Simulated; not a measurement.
An input for the program (SnS2 (P6_3mc)):

```yaml
crystal:
  lattice:
    - [3.6329521129, 0.0, 0.0]
    - [-1.8164760564, 3.1462288205, 0.0]
    - [0.0, 0.0, 11.4301507373]
  atoms:
    - { symbol: Sn, position: [0.3333333333, 0.6666666667, 0.6251043855] }
    - { symbol: Sn, position: [0.6666666667, 0.3333333333, 0.1251043855] }
    - { symbol: S, position: [0.6666666667, 0.3333333333, 0.7532371345] }
    - { symbol: S, position: [0.3333333333, 0.6666666667, 0.2532371345] }
    - { symbol: S, position: [0.0, 0.0, -0.00333952] }
    - { symbol: S, position: [0.0, 0.0, 0.49666048] }
kpoints:
  mp_grid: { grid: [6, 6, 2] }
  band_path:
    path:
      - [0.0, 0.0, 0.0]
      - [0.5, 0.0, 0.0]
      - [0.33333333, 0.33333333, 0.0]
      - [0.0, 0.0, 0.5]
      - [0.5, 0.0, 0.5]
      - [0.33333333, 0.33333333, 0.5]
      - [0.033333333, 0.033333333, 0.0]
    npoints: 1
hamiltonian:
  xc: pbe0
scf:
  occupations: { method: fixed }
  n_extra_bands: 6
output:
  eigenvalues: true
  write_density: true
  write_potential: true
  elf: true
  volumetric_format: npy
```

```sh
dft run input.yaml --threads 3 --pin off --max-ram 92160MiB --backend cuda --events-out ev --progress --plain --runs-dir out --devices 1 --max-vram 13GiB
```

Estimate wall time and host memory on 1 × NVIDIA H100 80GB HBM3 (shared by 6 runs) with 3 threads of AMD EPYC 7R13 (Zen 3), shared host.

It took 21 s; on shared hardware allow 10 s to 42 s. Peak host memory was 1.3 GiB. The sizes that set the cost: 2499 plane waves a state, 14 irreducible k points and 13 SCF cycles.

Exact exchange couples every pair of k points and filled bands, so it costs far more than a semilocal run.

[Paths, hosts, dates, memory and timing lines, banners, echoed tables and standing remarks are left out of the program output.]

[Logs are printed without paths, hosts, clocks, repeated set-up lines and the standing remarks that a program may print on its own settings, such as how far it seeks lower states.]

[Runs of the session that timed out or met a known fault of the program may be left out.]

[Cells called generated may have been cut or substituted from an entry of the Crystallography Open Database or the Materials Project.]

[Hosts, paths, dates, database ids (printed as entryN), source tags and the programs' standing remarks are cut or masked in the printed files.]
